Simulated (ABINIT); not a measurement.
# Quasiparticle gap of PbS (R3m) in ABINIT

How does a plane-wave GW calculation on PbS (R3m) run from the first input to the gap?

Program: ABINIT 10.8.3. Level of theory: LDA and many-body steps on it, plane waves. Results are calculated unless marked as measured.

Report form: the programs' logs are mostly left out.

## Step 1: Set-up

The structure is trigonal, space group R3m (No. 160). Conventional cell: a = 4.225 Å, b = 4.225 Å, c = 10.356 Å, α = 90.00°, β = 90.00°, γ = 120.00°. Nearest to Pb lie 6 S at 2.96 to 3.02 Å. Nearest to S lie 6 Pb at 2.96 to 3.02 Å. Farther neighbours and most contacts between anions are not listed.

The cell and positions are those that the Materials Project relaxed with its own functionals (PBE, PBE+U or r2SCAN), kept fixed. This is not the form that PbS usually takes at ambient conditions. Spin-orbit coupling is left out unless a step names it.

## Step 2: Ground state

This step: ABINIT 10.8.3; DFT, LDA, plane waves, norm-conserving pseudopotentials.

The ground-state density comes first.

run.abi reads:

```
acell 3*1.0 Angstrom
rprim 
  2.112661705785 1.219745804520 3.451916251808
  -2.112661705785 1.219745804520 3.451916251808
  0.000000000000 -2.439491609106 3.451916251784
ntypat 2
znucl 82 16
natom 2
typat 1 2
xred 
  0.980565780000 0.980565780000 0.980565780000
  0.475035550000 0.475035550000 0.475035550000
pp_dirpath "pseudos"
pseudos "Pb.upf, S.upf"
ecut 32
ngkpt 6 6 6
nshiftk 1
shiftk 0 0 0
kptopt 1
chksymbreak 0
nband 19
occopt 1
tolvrs 1e-10
nstep 60
prtwf 0
optforces 0
optstress 0
indata_prefix "in"
outdata_prefix "out"
tmpdata_prefix "tmp"
```

Started as:

```sh
$ OMP_NUM_THREADS=1 mpirun -n 4 abinit run.abi > log
```

Elapsed: 23 s, on 4 MPI ranks of Arm Neoverse V1, shared host; peak memory 0.33 GiB.

Numbers from this step:

```yaml
total_energy: -6008.4488 eV
gap: 0.3282 eV
k_of_the_valence_top: 0.5, 0, 0
k_of_the_conduction_bottom: 0.5, 0, 0
least_direct_gap: 0.3282 eV
```

The gap is direct, at (0.500, 0.000, 0.000).

## Step 3: Bands along the symmetry lines

Levels along a band path, at the cheap level, show where the edges lie and whether the meshes to come will hold them.

run.abi reads:

```
acell 3*1.0 Angstrom
rprim 
  2.112661705785 1.219745804520 3.451916251808
  -2.112661705785 1.219745804520 3.451916251808
  0.000000000000 -2.439491609106 3.451916251784
ntypat 2
znucl 82 16
natom 2
typat 1 2
xred 
  0.980565780000 0.980565780000 0.980565780000
  0.475035550000 0.475035550000 0.475035550000
pp_dirpath "pseudos"
pseudos "Pb.upf, S.upf"
ecut 32
iscf -2
irdden 1
kptopt 0
nkpt 59
kpt 
  0.00000000 0.00000000 0.00000000
  0.06250000 0.06250000 0.06250000
  0.12500000 0.12500000 0.12500000
  0.18750000 0.18750000 0.18750000
  0.25000000 0.25000000 0.25000000
  0.31250000 0.31250000 0.31250000
  0.37500000 0.37500000 0.37500000
  0.43750000 0.43750000 0.43750000
  0.50000000 0.50000000 0.50000000
  0.53126179 0.46873821 0.50000000
  0.56252358 0.43747642 0.50000000
  0.59378537 0.40621463 0.50000000
  0.62504716 0.37495284 0.50000000
  0.65630895 0.34369105 0.50000000
  0.68757074 0.31242926 0.50000000
  0.71883253 0.28116747 0.50000000
  0.75009432 0.24990568 0.50000000
  0.50000000 -0.24990568 0.24990568
  0.50000000 -0.21866747 0.21866747
  0.50000000 -0.18742926 0.18742926
  0.50000000 -0.15619105 0.15619105
  0.50000000 -0.12495284 0.12495284
  0.50000000 -0.09371463 0.09371463
  0.50000000 -0.06247642 0.06247642
  0.50000000 -0.03123821 0.03123821
  0.50000000 0.00000000 0.00000000
  0.43750000 0.00000000 0.00000000
  0.37500000 0.00000000 0.00000000
  0.31250000 0.00000000 0.00000000
  0.25000000 0.00000000 0.00000000
  0.18750000 0.00000000 0.00000000
  0.12500000 0.00000000 0.00000000
  0.06250000 0.00000000 0.00000000
  0.00000000 0.00000000 0.00000000
  0.04686911 -0.04686911 0.00000000
  0.09373821 -0.09373821 0.00000000
  0.14060732 -0.14060732 0.00000000
  0.18747642 -0.18747642 0.00000000
  0.23434552 -0.23434552 0.00000000
  0.28121463 -0.28121463 0.00000000
  0.32808373 -0.32808373 0.00000000
  0.37495284 -0.37495284 -0.00000000
  0.62504716 0.00000000 0.37495284
  0.60941627 0.00000000 0.39058373
  0.59378537 0.00000000 0.40621463
  0.57815448 0.00000000 0.42184552
  0.56252358 0.00000000 0.43747642
  0.54689268 0.00000000 0.45310732
  0.53126179 0.00000000 0.46873821
  0.51563090 0.00000000 0.48436910
  0.50000000 0.00000000 0.50000000
  0.43750000 0.00000000 0.43750000
  0.37500000 0.00000000 0.37500000
  0.31250000 0.00000000 0.31250000
  0.25000000 0.00000000 0.25000000
  0.18750000 0.00000000 0.18750000
  0.12500000 0.00000000 0.12500000
  0.06250000 0.00000000 0.06250000
  0.00000000 0.00000000 0.00000000
istwfk *1
nband 21
nbdbuf 2
tolwfr 1e-08
nstep 40
prtwf 0
prtvol 0
indata_prefix "in"
outdata_prefix "out"
tmpdata_prefix "tmp"
```

The job ended after 24 s (4 MPI ranks; peak memory 0.31 GiB).

Numbers from this step:

* gap: 0.3282 eV
* k of the valence top: 0.5, 0, 0
* k of the conduction bottom: 0.5, 0, 0
* least direct gap: 0.3282 eV

The gap is 0.328 eV, as in the run before at this level.

The electronic bands at the labelled points (eV, zero at the top of the highest filled band):

```tsv
point	band 11	band 12	band 13	band 14	band 15	band 16	band 17	band 18
Γ	-6.12	-2.00	-2.00	-1.99	5.02	5.04	5.04	6.75
halfway	-7.44	-1.84	-1.84	-1.11	2.28	3.16	3.16	6.79
T	-8.77	-1.61	-1.61	-0.04	0.37	1.94	1.94	8.50
halfway	-8.42	-3.28	-2.86	-0.90	1.51	3.35	3.95	7.92
H2	-7.94	-4.24	-4.23	-0.91	2.12	4.60	4.60	8.05
jump to H0	-7.94	-4.24	-4.23	-0.91	2.12	4.60	4.60	8.05
halfway	-8.43	-3.28	-2.85	-0.90	1.51	3.34	3.96	7.92
L	-8.78	-1.61	-1.61	0.00	0.33	1.94	1.94	8.51
halfway	-7.44	-1.84	-1.84	-1.11	2.28	3.16	3.16	6.79
Γ	-6.12	-2.00	-2.00	-1.99	5.02	5.04	5.04	6.75
halfway	-7.68	-2.92	-1.54	-0.53	1.41	2.46	4.09	7.50
S0	-7.97	-4.58	-2.76	-2.38	3.27	4.05	4.95	6.16
jump to S2	-7.97	-4.58	-2.76	-2.38	3.27	4.05	4.95	6.16
halfway	-7.49	-4.89	-3.13	-3.00	3.87	5.05	5.30	5.46
F	-7.25	-4.99	-3.26	-3.25	3.87	5.43	5.52	5.54
halfway	-7.23	-2.66	-2.65	-1.62	2.37	4.62	4.80	4.94
Γ	-6.12	-2.00	-2.00	-1.99	5.02	5.04	5.04	6.75
```

## Step 4: Empty states on the mesh, 4×4×4 mesh, 86 bands

The sums over transitions need many empty states on a uniform mesh; this step solves for them.

run.abi reads:

```
acell 3*1.0 Angstrom
rprim 
  2.112661705785 1.219745804520 3.451916251808
  -2.112661705785 1.219745804520 3.451916251808
  0.000000000000 -2.439491609106 3.451916251784
ntypat 2
znucl 82 16
natom 2
typat 1 2
xred 
  0.980565780000 0.980565780000 0.980565780000
  0.475035550000 0.475035550000 0.475035550000
pp_dirpath "pseudos"
pseudos "Pb.upf, S.upf"
ecut 32
ngkpt 4 4 4
nshiftk 1
shiftk 0 0 0
kptopt 1
chksymbreak 0
irdden 1
istwfk *1
nband 86
prtvol 0
optdriver 6
gwr_task "HDIAGO"
paral_kgb 0
occopt 1
indata_prefix "in"
outdata_prefix "out"
tmpdata_prefix "tmp"
```

The job ended after 98 s (4 MPI ranks; peak memory 2.3 GiB; 6.5 min of CPU time).

Numbers from this step:

```
gap                                                           : 0.3282 eV
k of the valence top                                          : 0.5, 0, 0
k of the conduction bottom                                    : 0.5, 0, 0
least direct gap                                              : 0.3282 eV
k points computed                                             : 13
lowest point of the top converged band, above the valence top : 55.1586 eV
```

On this mesh the gap is 0.328 eV.

## Step 5: Screening, 4×4×4 mesh, 78 bands, screening to 130.6 eV

The RPA dielectric matrix is built and inverted for each q.

This step: RPA screening on LDA, plane waves, norm-conserving pseudopotentials.

Edit run.abi of step 4 so:

```diff
@@ -20,10 +20,11 @@
 chksymbreak 0
-irdden 1
 istwfk *1
-nband 86
-prtvol 0
-optdriver 6
-gwr_task "HDIAGO"
-paral_kgb 0
 occopt 1
+irdwfk 1
+optdriver 3
+nband 78
+ecuteps 4.8
+inclvkb 2
+awtr 1
+symchi 1
 indata_prefix "in"
```

It took 41 s on 4 MPI ranks; peak memory 0.84 GiB.

This step gave:

```yaml
eps_infinity_with_local_fields_on_this_mesh_along_the_program_s_q_direction: 71.22
the_same_without_local_fields: 77.59
plasma_frequency: 26.90 eV
plane_waves_in_the_screening_matrix: 169
```

Local fields lower ε∞ by 8 %. On a Γ-centred mesh this coarse the value itself is usually too large, while a short band sum pulls it down.

## Step 6: Self-energy, 4×4×4 mesh, 78 bands, screening to 130.6 eV

The self-energy is evaluated for the states that the input lists, and the levels follow from it, in one-shot runs by the linearised quasiparticle equation.

This step: G0W0 on LDA, plane waves, norm-conserving pseudopotentials.

Edit run.abi of step 5 so:

```diff
@@ -23,8 +23,17 @@
 irdwfk 1
-optdriver 3
+optdriver 4
 nband 78
+gwcalctyp 0
+ecutsigx 32
+symsigma 1
+nkptgw 2
+kptgw 
+  0.5000000000 0.0000000000 0.0000000000
+  0.0000000000 0.0000000000 0.0000000000
+bdgw 
+  13 16
+  12 17
 ecuteps 4.8
-inclvkb 2
-awtr 1
-symchi 1
+irdscr 1
+ppmodel 1
 indata_prefix "in"
```

The job ended after 8.8 s (4 MPI ranks; peak memory 0.83 GiB; 35 s of CPU time).

Numbers from this step:

```yaml
g0w0_gap_on_the_points_computed: 0.6960 eV
starting_gap_on_the_mesh: 0.3282 eV
k_of_the_valence_top: 0.5, 0, 0
k_of_the_conduction_bottom: 0.5, 0, 0
z_at_the_valence_top: 0.781
z_at_the_conduction_bottom: 0.804
least_direct_g0w0_gap_on_the_computed_points: 0.6960 eV
```

The gap on the mesh goes from 0.33 eV to 0.70 eV, a correction of +0.37 eV.

Limits: finite bands, cutoff and mesh; model gap, bands may invert with spin-orbit coupling; no spin-orbit coupling; coarse k mesh. v1 is the top filled band, c1 the lowest empty one. Levels before and after the correction, in eV, zero at the valence-band top of each column:

```tsv
	conduction bottom	valence top
Kohn-Sham	0.33	0.00
G0W0	0.70	0.00
```

```tsv
	level	energy (eV)
Kohn-Sham	(0.5 0 0) v2	-1.609
Kohn-Sham	(0.5 0 0) v1	0.000
Kohn-Sham	(0.5 0 0) c1	0.328
Kohn-Sham	(0.5 0 0) c2	1.938
G0W0	(0.5 0 0) v2	-1.917
G0W0	(0.5 0 0) v1	0.000
G0W0	(0.5 0 0) c1	0.696
G0W0	(0.5 0 0) c2	2.527
```

## Step 7: Where the time went

Times are wall times on 4 MPI ranks of Arm Neoverse V1, shared host, good to a factor of about two.

```tsv
step	time	share	memory (GiB)
ground state	23 s	12 %	0.33
bands along the symmetry lines	24 s	12 %	0.31
empty states on the mesh	98 s	50 %	2.3
screening	41 s	21 %	0.84
self-energy	8.8 s	4 %	0.83
```

## Step 8: What came out

```json
{
  "LDA gap": "0.33 eV, direct",
  "G0W0 gap on the mesh": "0.70 eV",
  "GW settings": "4×4×4 mesh, 78 bands, screening to 130.6 eV, Godby-Needs plasmon pole",
  "known limits": "not at the basis limit; model gap, bands may invert with spin-orbit coupling; mesh may overstate the screening; no spin-orbit coupling; coarse k mesh"
}
```

**Reading.** G0W0 moves the gap on the mesh from 0.33 eV to 0.70 eV (+0.37 eV), with Z of 0.78 and 0.80 at the edges. Local fields lower the RPA ε∞ on this mesh from 77.59 to 71.22; a Γ-centred mesh this coarse tends to raise both, most where the direct gap is narrow, while a short band sum lowers them. Only 2 of the mesh's irreducible points were corrected, so a valley elsewhere could overtake. The dearest step here is «empty states on the mesh». Bands and cutoff are finite, so the gap is not at the basis limit. The miss can reach some tenths of an eV and take either sign; the mesh is an error of its own. In the G0W0 run levels were corrected at 2 k points alone, so a gap called «on the mesh» is the least over those, and an edge elsewhere would be missed. The 4×4×4 mesh is coarse for this cell, which bears on the long-range parts of exchange and screening. Where an edge is built on 6p states of lead, bismuth or thallium, scalar-relativistic gaps usually stand too wide, by a few tenths to over one eV. With atoms this heavy and so narrow a gap, spin-orbit coupling can invert the bands. These scalar-relativistic gaps are then model values, not to be set against experiment, and a spin-orbit change taken from DFT can't simply be added. The RPA ε∞ on this mesh reaches over 25; with a narrow direct gap a coarse mesh can overstate it, and the correction is then too small.

[Paths, hosts, dates, memory and timing lines, banners, echoed tables and standing remarks are left out of the program output.]

[Logs are printed without paths, hosts, clocks, repeated set-up lines and the standing remarks that a program may print on its own settings, such as how far it seeks lower states.]

[Runs of the session that timed out or met a known fault of the program may be left out.]

[Hosts, paths, dates, database ids (printed as entryN), source tags and the programs' standing remarks are cut or masked in the printed files.]

[G0W0 gaps are taken among the corrected bands and points alone; a level outside them can change the order at an edge.]

[Where the unnamed code stands beside ABINIT at settings called matched, ABINIT's density can come from a denser mesh and the files from another edition; pairs whose starting gaps differed by over 0.03 eV were left out, so agreement reads better than it is.]
